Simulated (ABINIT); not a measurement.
**Excitons of ZnSe (Stilleite): kernels and approximations**

How far does the k mesh set the exciton binding of ZnSe (Stilleite)?

Main program and level: ABINIT 10.8.3; PBE and many-body steps on it, plane waves.

This is a report of a sequence of runs, with most program output left out.

**1. Starting point**

Symmetry: F-43m, No. 216, cubic system. Conventional cell: a = 5.668 Å, b = 5.668 Å, c = 5.668 Å, α = 90.00°, β = 90.00°, γ = 90.00°. Zn has 4 Se at 2.45 Å nearest. Nearest to Se lie 4 Zn at 2.45 Å. Farther neighbours and most contacts between anions are not listed.

The cell and positions come from the Crystallography Open Database and are kept as given unless a step says otherwise.

**2. Empty states on the mesh, 4×4×4 mesh, 120 bands**

This step: ABINIT 10.8.3; DFT, PBE, plane waves, norm-conserving pseudopotentials.

The sums over transitions need many empty states on a uniform mesh; this step solves for them.

run.abi reads:

```
acell 3*1.0 Angstrom
rprim 
  -0.000000000000 2.833800000000 2.833800000000
  2.833800000000 0.000000000000 2.833800000000
  2.833800000000 2.833800000000 -0.000000000000
ntypat 2
znucl 30 34
natom 2
typat 1 2
xred 
  0.000000000000 0.000000000000 0.000000000000
  0.250000000000 0.250000000000 0.250000000000
pp_dirpath "pseudos"
pseudos "Zn.upf, Se.upf"
ecut 48
ngkpt 4 4 4
nshiftk 1
shiftk 0 0 0
kptopt 1
chksymbreak 0
iscf -2
irdden 1
istwfk *1
nband 120
nbdbuf 10
tolwfr 1e-09
nstep 60
prtvol 0
indata_prefix "in"
outdata_prefix "out"
tmpdata_prefix "tmp"
```

Launch:

```console
$ OMP_NUM_THREADS=1 mpirun -n 4 abinit run.abi > log
```

It took 29 s on 4 MPI ranks of Intel Xeon 6975P-C (Granite Rapids), shared host; peak memory 0.41 GiB; 1.9 min of CPU time.

This step gave:

```
gap                                                           : 1.288 eV
k of the valence top                                          : 0, 0, 0
k of the conduction bottom                                    : 0, 0, 0
least direct gap                                              : 1.288 eV
k points computed                                             : 8
lowest point of the top converged band, above the valence top : 81.6638 eV
```

On this mesh the gap is 1.288 eV.

The density comes from a self-consistent run that is not shown.

**3. Screening, 4×4×4 mesh, 110 bands, screening to 149.7 eV**

The RPA dielectric matrix is built and inverted for each q.

This step: RPA screening on PBE, plane waves, norm-conserving pseudopotentials.

Changes to run.abi since step 2:

```diff
@@ -20,10 +20,11 @@
 chksymbreak 0
-iscf -2
-irdden 1
 istwfk *1
-nband 120
-nbdbuf 10
-tolwfr 1e-09
-nstep 60
-prtvol 0
+occopt 1
+irdwfk 1
+optdriver 3
+nband 110
+ecuteps 5.5
+inclvkb 2
+awtr 1
+symchi 1
 indata_prefix "in"
```

The job ended after 36 s (4 MPI ranks; peak memory 1.2 GiB; 2.4 min of CPU time).

This step gave:

* ε∞ with local fields, on this mesh, along the program's q direction: 13.52
* the same without local fields: 14.47
* plasma frequency: 36.51 eV
* plane waves in the screening matrix: 169

Local fields lower ε∞ by 7 %. On a Γ-centred mesh this coarse the value itself is usually too large, while a short band sum pulls it down.

**4. Self-energy, 4×4×4 mesh, 110 bands, screening to 149.7 eV**

The self-energy is evaluated for the states that the input lists, and the levels follow from it, in one-shot runs by the linearised quasiparticle equation.

This step: G0W0 on PBE, plane waves, norm-conserving pseudopotentials.

Changes to run.abi since step 3:

```diff
@@ -23,8 +23,15 @@
 irdwfk 1
-optdriver 3
+optdriver 4
 nband 110
+gwcalctyp 0
+ecutsigx 48
+symsigma 1
+nkptgw 1
+kptgw 
+  0.0000000000 0.0000000000 0.0000000000
+bdgw 
+  20 26
 ecuteps 5.5
-inclvkb 2
-awtr 1
-symchi 1
+irdscr 1
+ppmodel 1
 indata_prefix "in"
```

Elapsed: 4.5 s, on 4 MPI ranks; peak memory 0.81 GiB.

This step gave:

```
G0W0 gap on the points computed              : 2.007 eV
starting gap on the mesh                     : 1.288 eV
k of the valence top                         : 0, 0, 0
k of the conduction bottom                   : 0, 0, 0
least direct G0W0 gap on the computed points : 2.007 eV
```

The gap on the mesh goes from 1.29 eV to 2.01 eV, a correction of +0.72 eV.

The gap opens by 0.719 eV; the next steps shift the empty bands rigidly by 0.719 eV.

**5. Excitons**

Optical absorption needs the electron-hole interaction, solved here in a basis of vertical transitions on the mesh.

This step: Bethe-Salpeter equation on PBE with a scissors shift, plane waves, norm-conserving pseudopotentials.

Changes to run.abi since step 4:

```diff
@@ -23,15 +23,17 @@
 irdwfk 1
-optdriver 4
-nband 110
-gwcalctyp 0
-ecutsigx 48
-symsigma 1
-nkptgw 1
-kptgw 
-  0.0000000000 0.0000000000 0.0000000000
-bdgw 
-  20 26
-ecuteps 5.5
+optdriver 99
+bs_calctype 1
+mbpt_sciss 0.719 eV
+bs_loband 20
+nband 26
+bs_exchange_term 1
+bs_coulomb_term 11
+bs_coupling 0
+bs_algorithm 1
+bs_freq_mesh 0 8 0.05 eV
+zcut 0.15 eV
+ecuteps 4
+ecutwfn 24
+inclvkb 2
 irdscr 1
-ppmodel 1
 indata_prefix "in"
```

Run time: 16 s. Hardware: 4 MPI ranks; peak memory 0.43 GiB.

This step gave:

| Property | Result |
| --- | --- |
| direct gap of the transition levels | 2.007 eV |
| transitions in the window | 768 |
| first strong exciton (over a fiftieth of the strongest listed) | 1.800 eV |
| lowest state | 1.800 eV |
| binding of the lowest state below the direct gap | 0.2067 eV |
| Coulomb term of one mesh cell | 0.2118 eV |

The binding is 0.98 times the screened Coulomb term of one mesh cell (0.21 eV), so it is not shown settled.

The lowest state lies at 1.800 eV, 0.207 eV under the direct gap.

Lines within 3 meV are set at the lowest of them, and the highest group, which the list may cut short, is left out. Lines of the exciton spectrum (strongest = 100):

```tsv
position (eV)	lines merged	oscillator strength, relative
1.800	3	100
3.616	1	42
3.629	2	77
3.711	1	0.0
3.718	2	0.3
3.739	2	0.3
```

The ε₂ has structure finer than the step of the table below, so its rows give means over 0.25 eV, whole bins alone (the curve runs from 0 to 7.95 eV). Peaks (eV: height): BSE 1.800: 30.2, 3.650: 36.2, 5.550: 29.1, 7.450: 7.84; no electron-hole interaction 2.000: 24.7, 3.950: 28.6, 6.050: 35.6, 7.650: 10.8; Kohn-Sham, no shift 1.300: 24.5, 3.250: 28.7, 5.300: 35.7, 6.950: 10.6.

Mean over the three Cartesian directions of q; broadening 0.15 eV; transition window only. Limits: finite bands, cutoff and mesh; no spin-orbit coupling; coarse k mesh; exciton not shown settled in the k mesh. The ε₂ by photon energy; means over each step:

```tsv
photon energy (eV)	BSE	no electron-hole interaction	Kohn-Sham, no shift
0.25	0.145	0.0897	0.310
0.50	0.323	0.194	0.777
0.75	0.587	0.337	1.84
1.00	1.07	0.566	5.98
1.25	2.27	1.02	19.7
1.50	6.90	2.20	9.65
1.75	23.6	7.28	2.85
2.00	12.7	20.3	1.59
2.25	3.73	8.10	1.40
2.50	2.09	2.63	1.78
2.75	1.93	1.58	3.27
3.00	2.72	1.46	10.2
3.25	6.13	1.92	25.4
3.50	23.0	3.67	14.9
3.75	24.5	12.1	4.65
4.00	9.43	25.6	2.49
4.25	3.66	13.0	2.20
4.50	2.28	4.17	2.93
4.75	2.25	2.41	6.16
5.00	3.42	2.24	19.5
5.25	9.15	3.13	32.7
5.50	25.4	7.06	19.9
5.75	20.7	21.8	9.55
6.00	11.2	32.9	4.58
6.25	6.71	17.6	2.77
6.50	3.77	8.89	2.64
6.75	2.46	4.18	5.89
7.00	2.05	2.68	9.02
7.25	3.98	2.79	7.01
7.50	6.74	6.70	3.44
7.75	5.01	8.68	2.86
```

**6. Triplet (no exchange term)**

Changes to run.abi since step 5:

```diff
@@ -27,4 +27,4 @@
 bs_loband 20
-nband 26
-bs_exchange_term 1
+nband 24
+bs_exchange_term 0
 bs_coulomb_term 11
@@ -32,3 +32,3 @@
 bs_algorithm 1
-bs_freq_mesh 0 8 0.05 eV
+bs_freq_mesh 0 6 0.05 eV
 zcut 0.15 eV
```

Run time: 5.5 s. Hardware: 4 MPI ranks; peak memory 0.43 GiB; 21 s of CPU time.

The lowest triplet lies at 1.783 eV; without spin-orbit coupling triplets are dark, so no spectrum is read.

**7. Beyond Tamm-Dancoff**

Changes to run.abi since step 6:

```diff
@@ -28,5 +28,5 @@
 nband 24
-bs_exchange_term 0
+bs_exchange_term 1
 bs_coulomb_term 11
-bs_coupling 0
+bs_coupling 1
 bs_algorithm 1
```

It took 10 s on 4 MPI ranks; peak memory 0.43 GiB.

This step gave:

```yaml
direct_gap_of_the_transition_levels: 2.007 eV
transitions_in_the_window: 384
lowest_state: 1.8 eV
binding_of_the_lowest_state_below_the_direct_gap: 0.2070 eV
coulomb_term_of_one_mesh_cell: 0.2118 eV
```

The binding is 0.98 times the screened Coulomb term of one mesh cell (0.21 eV), so it is not shown settled.

The lowest state lies at 1.800 eV, 0.207 eV under the direct gap.

**8. Model screening**

Changes to run.abi since step 7:

```diff
@@ -27,8 +27,8 @@
 bs_loband 20
-nband 24
+nband 26
 bs_exchange_term 1
-bs_coulomb_term 11
-bs_coupling 1
-bs_algorithm 1
-bs_freq_mesh 0 6 0.05 eV
+bs_coulomb_term 21
+bs_coupling 0
+bs_algorithm 2
+bs_freq_mesh 0 8 0.05 eV
 zcut 0.15 eV
@@ -37,3 +37,6 @@
 inclvkb 2
-irdscr 1
+mdf_epsinf 13.52
+irdden 1
+bs_haydock_niter 300
+bs_haydock_tol -0.02 0
 indata_prefix "in"
```

Wall time 14 s (4 MPI ranks); peak memory 0.43 GiB; 55 s of CPU time.

This step gave:

| Item | Value |
| --- | --- |
| direct gap of the transition levels | 2.007 eV |
| transitions in the window | 768 |
| Coulomb term of one mesh cell | 0.2118 eV |

**9. Empty states on the mesh, 6×6×6 mesh, 36 bands**

This step: DFT, PBE, plane waves, norm-conserving pseudopotentials.

run.abi reads:

```
acell 3*1.0 Angstrom
rprim 
  -0.000000000000 2.833800000000 2.833800000000
  2.833800000000 0.000000000000 2.833800000000
  2.833800000000 2.833800000000 -0.000000000000
ntypat 2
znucl 30 34
natom 2
typat 1 2
xred 
  0.000000000000 0.000000000000 0.000000000000
  0.250000000000 0.250000000000 0.250000000000
pp_dirpath "pseudos"
pseudos "Zn.upf, Se.upf"
ecut 48
ngkpt 6 6 6
nshiftk 1
shiftk 0.11 0.21 0.31
kptopt 3
chksymbreak 0
iscf -2
irdden 1
istwfk *1
nband 36
nbdbuf 4
tolwfr 1e-09
nstep 60
prtvol 0
indata_prefix "in"
outdata_prefix "out"
tmpdata_prefix "tmp"
```

Wall time 1.9 min (4 MPI ranks); peak memory 0.88 GiB.

This step gave:

```yaml
gap: 1.548 eV
k_of_the_valence_top: 0.0183, 0.035, 0.0517
k_of_the_conduction_bottom: 0.0183, 0.035, 0.0517
least_direct_gap: 1.548 eV
k_points_computed: 216
lowest_point_of_the_top_converged_band_above_the_valence_top: 13.42 eV
```

On this mesh the gap is 1.548 eV.

**10. Denser, shifted k mesh (6×6×6)**

This step: Bethe-Salpeter equation on PBE with a scissors shift, plane waves, norm-conserving pseudopotentials.

Changes to run.abi since step 9:

```diff
@@ -20,10 +20,23 @@
 chksymbreak 0
-iscf -2
+istwfk *1
+occopt 1
+irdwfk 1
+optdriver 99
+bs_calctype 1
+mbpt_sciss 0.719 eV
+bs_loband 20
+nband 26
+bs_exchange_term 1
+bs_coulomb_term 21
+bs_coupling 0
+bs_algorithm 2
+bs_freq_mesh 0 8 0.05 eV
+zcut 0.15 eV
+ecuteps 3
+ecutwfn 24
+inclvkb 2
+mdf_epsinf 13.52
 irdden 1
-istwfk *1
-nband 36
-nbdbuf 4
-tolwfr 1e-09
-nstep 60
-prtvol 0
+bs_haydock_niter 300
+bs_haydock_tol -0.02 0
 indata_prefix "in"
```

The job ended after 2.3 min (4 MPI ranks; peak memory 4.2 GiB; 9.1 min of CPU time).

This step gave:

| Item | Value |
| --- | --- |
| direct gap of the transition levels | 2.266 eV |
| transitions in the window | 2592 |
| Coulomb term of one mesh cell | 0.1412 eV |

**11. Empty states on the mesh, 8×8×8 mesh, 36 bands**

This step: DFT, PBE, plane waves, norm-conserving pseudopotentials.

run.abi reads:

```
acell 3*1.0 Angstrom
rprim 
  -0.000000000000 2.833800000000 2.833800000000
  2.833800000000 0.000000000000 2.833800000000
  2.833800000000 2.833800000000 -0.000000000000
ntypat 2
znucl 30 34
natom 2
typat 1 2
xred 
  0.000000000000 0.000000000000 0.000000000000
  0.250000000000 0.250000000000 0.250000000000
pp_dirpath "pseudos"
pseudos "Zn.upf, Se.upf"
ecut 48
ngkpt 8 8 8
nshiftk 1
shiftk 0.11 0.21 0.31
kptopt 3
chksymbreak 0
iscf -2
irdden 1
istwfk *1
nband 36
nbdbuf 4
tolwfr 1e-09
nstep 60
prtvol 0
indata_prefix "in"
outdata_prefix "out"
tmpdata_prefix "tmp"
```

Elapsed: 4.2 min, on 4 MPI ranks; peak memory 1.7 GiB; 17 min of CPU time.

Numbers from this step:

- gap: 1.444 eV
- k of the valence top: 0.0138, 0.0263, 0.0388
- k of the conduction bottom: 0.0138, 0.0263, 0.0388
- least direct gap: 1.444 eV
- k points computed: 512
- lowest point of the top converged band, above the valence top: 13.28 eV

On this mesh the gap is 1.444 eV.

**12. Denser, shifted k mesh (8×8×8)**

This step: Bethe-Salpeter equation on PBE with a scissors shift, plane waves, norm-conserving pseudopotentials.

Changes to run.abi since step 11:

```diff
@@ -20,10 +20,23 @@
 chksymbreak 0
-iscf -2
+istwfk *1
+occopt 1
+irdwfk 1
+optdriver 99
+bs_calctype 1
+mbpt_sciss 0.719 eV
+bs_loband 20
+nband 26
+bs_exchange_term 1
+bs_coulomb_term 21
+bs_coupling 0
+bs_algorithm 2
+bs_freq_mesh 0 8 0.05 eV
+zcut 0.15 eV
+ecuteps 3
+ecutwfn 24
+inclvkb 2
+mdf_epsinf 13.52
 irdden 1
-istwfk *1
-nband 36
-nbdbuf 4
-tolwfr 1e-09
-nstep 60
-prtvol 0
+bs_haydock_niter 300
+bs_haydock_tol -0.02 0
 indata_prefix "in"
```

The job ended after 12 min (4 MPI ranks; peak memory 9.7 GiB).

Numbers from this step:

```yaml
direct_gap_of_the_transition_levels: 2.163 eV
transitions_in_the_window: 6144
coulomb_term_of_one_mesh_cell: 0.1059 eV
```

The ε₂ has structure finer than the step of the table below, so its rows give means over 0.25 eV, whole bins alone (the curve runs from 0 to 7.95 eV). Peaks (eV: height): BSE 4.000: 9.81, 4.750: 8.82, 5.850: 15.9; no electron-hole interaction 6.100: 17.6; Kohn-Sham, no shift 5.350: 17.7.

Mean over the three Cartesian directions of q; broadening 0.15 eV; transition window only. Limits: finite bands, cutoff and mesh; no spin-orbit coupling; exciton not shown settled in the k mesh. ε₂ against photon energy; means over each step:

```tsv
photon energy (eV)	BSE	no electron-hole interaction	Kohn-Sham, no shift
0.25	0.0233	0.0183	0.0379
0.50	0.0485	0.0378	0.0831
0.75	0.0781	0.0601	0.150
1.00	0.117	0.0881	0.290
1.25	0.174	0.127	0.823
1.50	0.282	0.193	1.65
1.75	0.602	0.349	0.941
2.00	1.76	0.984	1.14
2.25	1.57	1.63	2.04
2.50	1.14	0.911	2.55
2.75	2.26	1.27	2.75
3.00	3.05	2.11	3.22
3.25	3.72	2.65	5.62
3.50	3.74	2.72	6.95
3.75	6.50	3.46	5.55
4.00	9.27	5.95	6.49
4.25	7.32	6.81	7.53
4.50	7.27	5.53	7.33
4.75	8.69	6.71	6.65
5.00	8.13	7.57	7.97
5.25	7.13	7.26	14.8
5.50	7.65	6.62	14.0
5.75	13.2	8.53	9.88
6.00	13.0	15.5	9.16
6.25	7.86	13.2	8.17
6.50	6.90	9.73	7.34
6.75	6.27	9.09	8.01
7.00	5.29	8.00	8.40
7.25	5.41	7.36	7.08
7.50	6.46	8.16	5.99
7.75	6.19	8.27	5.66
```

**13. Two recursion steps**

Changes to run.abi since step 12:

```diff
@@ -15,6 +15,6 @@
 ecut 48
-ngkpt 8 8 8
+ngkpt 4 4 4
 nshiftk 1
-shiftk 0.11 0.21 0.31
-kptopt 3
+shiftk 0 0 0
+kptopt 1
 chksymbreak 0
@@ -27,16 +27,14 @@
 bs_loband 20
-nband 26
+nband 24
 bs_exchange_term 1
-bs_coulomb_term 21
+bs_coulomb_term 11
 bs_coupling 0
 bs_algorithm 2
-bs_freq_mesh 0 8 0.05 eV
+bs_freq_mesh 0 5 0.05 eV
 zcut 0.15 eV
-ecuteps 3
+ecuteps 4
 ecutwfn 24
 inclvkb 2
-mdf_epsinf 13.52
-irdden 1
-bs_haydock_niter 300
-bs_haydock_tol -0.02 0
+irdscr 1
+bs_haydock_niter 2
 indata_prefix "in"
```

Elapsed: 5.2 s, on 4 MPI ranks; peak memory 0.43 GiB.

The run ended normally, though the input holds a fault or crude settings.

The fault put into this input: two recursion steps.

**14. The runs together**

Times are wall times on 4 MPI ranks of Intel Xeon 6975P-C (Granite Rapids), shared host, good to a factor of about two.

```tsv
run	mesh	transitions	broadening (eV)	direct gap (eV)	lowest state (eV)	binding (eV)	mesh cell's term (eV)	tallest peak (eV)	height	time
excitons	4×4×4	768	0.15	2.007	1.800	0.207	0.212	3.65	36.2	16 s
triplet (no exchange term)	4×4×4	384	0.15	2.007	1.783	0.224	0.212	-	-	5.5 s
beyond Tamm-Dancoff	4×4×4	384	0.15	2.007	1.800	0.207	0.212	3.65	34.7	10 s
model screening	4×4×4	768	0.15	2.007	-	-	0.212	3.70	33.2	14 s
denser, shifted k mesh (6×6×6)	6×6×6	2592	0.15	2.266	-	-	0.141	5.80	12.9	2.3 min
denser, shifted k mesh (8×8×8)	8×8×8	6144	0.15	2.163	-	-	0.106	5.85	15.9	12 min
```

**15. Summary of results**

| Item | Value |
| --- | --- |
| excitons | lowest state 1.800 eV (not settled in the k mesh) |
| triplet (no exchange term) | lowest state 1.783 eV (not settled in the k mesh) |
| beyond Tamm-Dancoff | lowest state 1.800 eV (not settled in the k mesh) |
| model screening | tallest peak 3.7 eV |
| denser, shifted k mesh (6×6×6) | tallest peak 5.8 eV |
| denser, shifted k mesh (8×8×8) | tallest peak 5.8 eV |

In words: On the 4×4×4 mesh the lowest exciton lies at 1.800 eV, 0.207 eV below the direct gap; one cell of the mesh carries a screened Coulomb term of 0.21 eV, so this binding is not shown settled. Triplet (no exchange term), against «excitons (4×4×4)»: the lowest state moves by −0.017 eV (keys changed: nband, bs_exchange_term and bs_freq_mesh). Triplets are dark. Beyond Tamm-Dancoff, against «excitons (4×4×4)»: the lowest state stays within 0.01 eV (keys changed: nband, bs_coupling and bs_freq_mesh). Model screening, against «excitons (4×4×4)»: the tallest peak goes from 3.65 eV to 3.70 eV (keys changed: bs_coulomb_term, bs_algorithm, irdscr, mdf_epsinf, irdden, bs_haydock_niter and bs_haydock_tol). Denser, shifted k mesh (6×6×6), against «model screening (4×4×4)»: the tallest peak goes from 3.70 eV to 5.80 eV (keys changed: ngkpt, shiftk, kptopt and ecuteps). Denser, shifted k mesh (8×8×8), against «denser, shifted k mesh (6×6×6)»: the tallest peak goes from 5.80 eV to 5.85 eV (keys changed: ngkpt). For «beyond Tamm-Dancoff» the program prints the energy to 0.01 eV alone, so further digits and smaller shifts mean nothing. A rigid shift treats all transitions alike. In the G0W0 table the openings from the upper filled bands to the empty bands at the same k run from +0.72 to +0.89 eV (median +0.89), where the shift is +0.72 eV, so peaks stand off by such differences. Lines within a few meV of each other can be one level split by numerical noise, or distinct levels. Screening is static and electronic alone, and only transitions inside the band window count. The 4×4×4 mesh is coarse for this cell, which bears on the long-range parts of exchange and screening. The many-body steps are scalar-relativistic: spin-orbit coupling is not in them.

[Paths, hosts, dates, memory and timing lines, banners, echoed tables and standing remarks are left out of the program output.]

[Logs are printed without paths, hosts, clocks, repeated set-up lines and the standing remarks that a program may print on its own settings, such as how far it seeks lower states.]

[Runs of the session that timed out or met a known fault of the program may be left out.]

[Hosts, paths, dates, database ids (printed as entryN), source tags and the programs' standing remarks are cut or masked in the printed files.]

[G0W0 gaps are taken among the corrected bands and points alone; a level outside them can change the order at an edge.]

[Where the unnamed code stands beside ABINIT at settings called matched, ABINIT's density can come from a denser mesh and the files from another edition; pairs whose starting gaps differed by over 0.03 eV were left out, so agreement reads better than it is.]
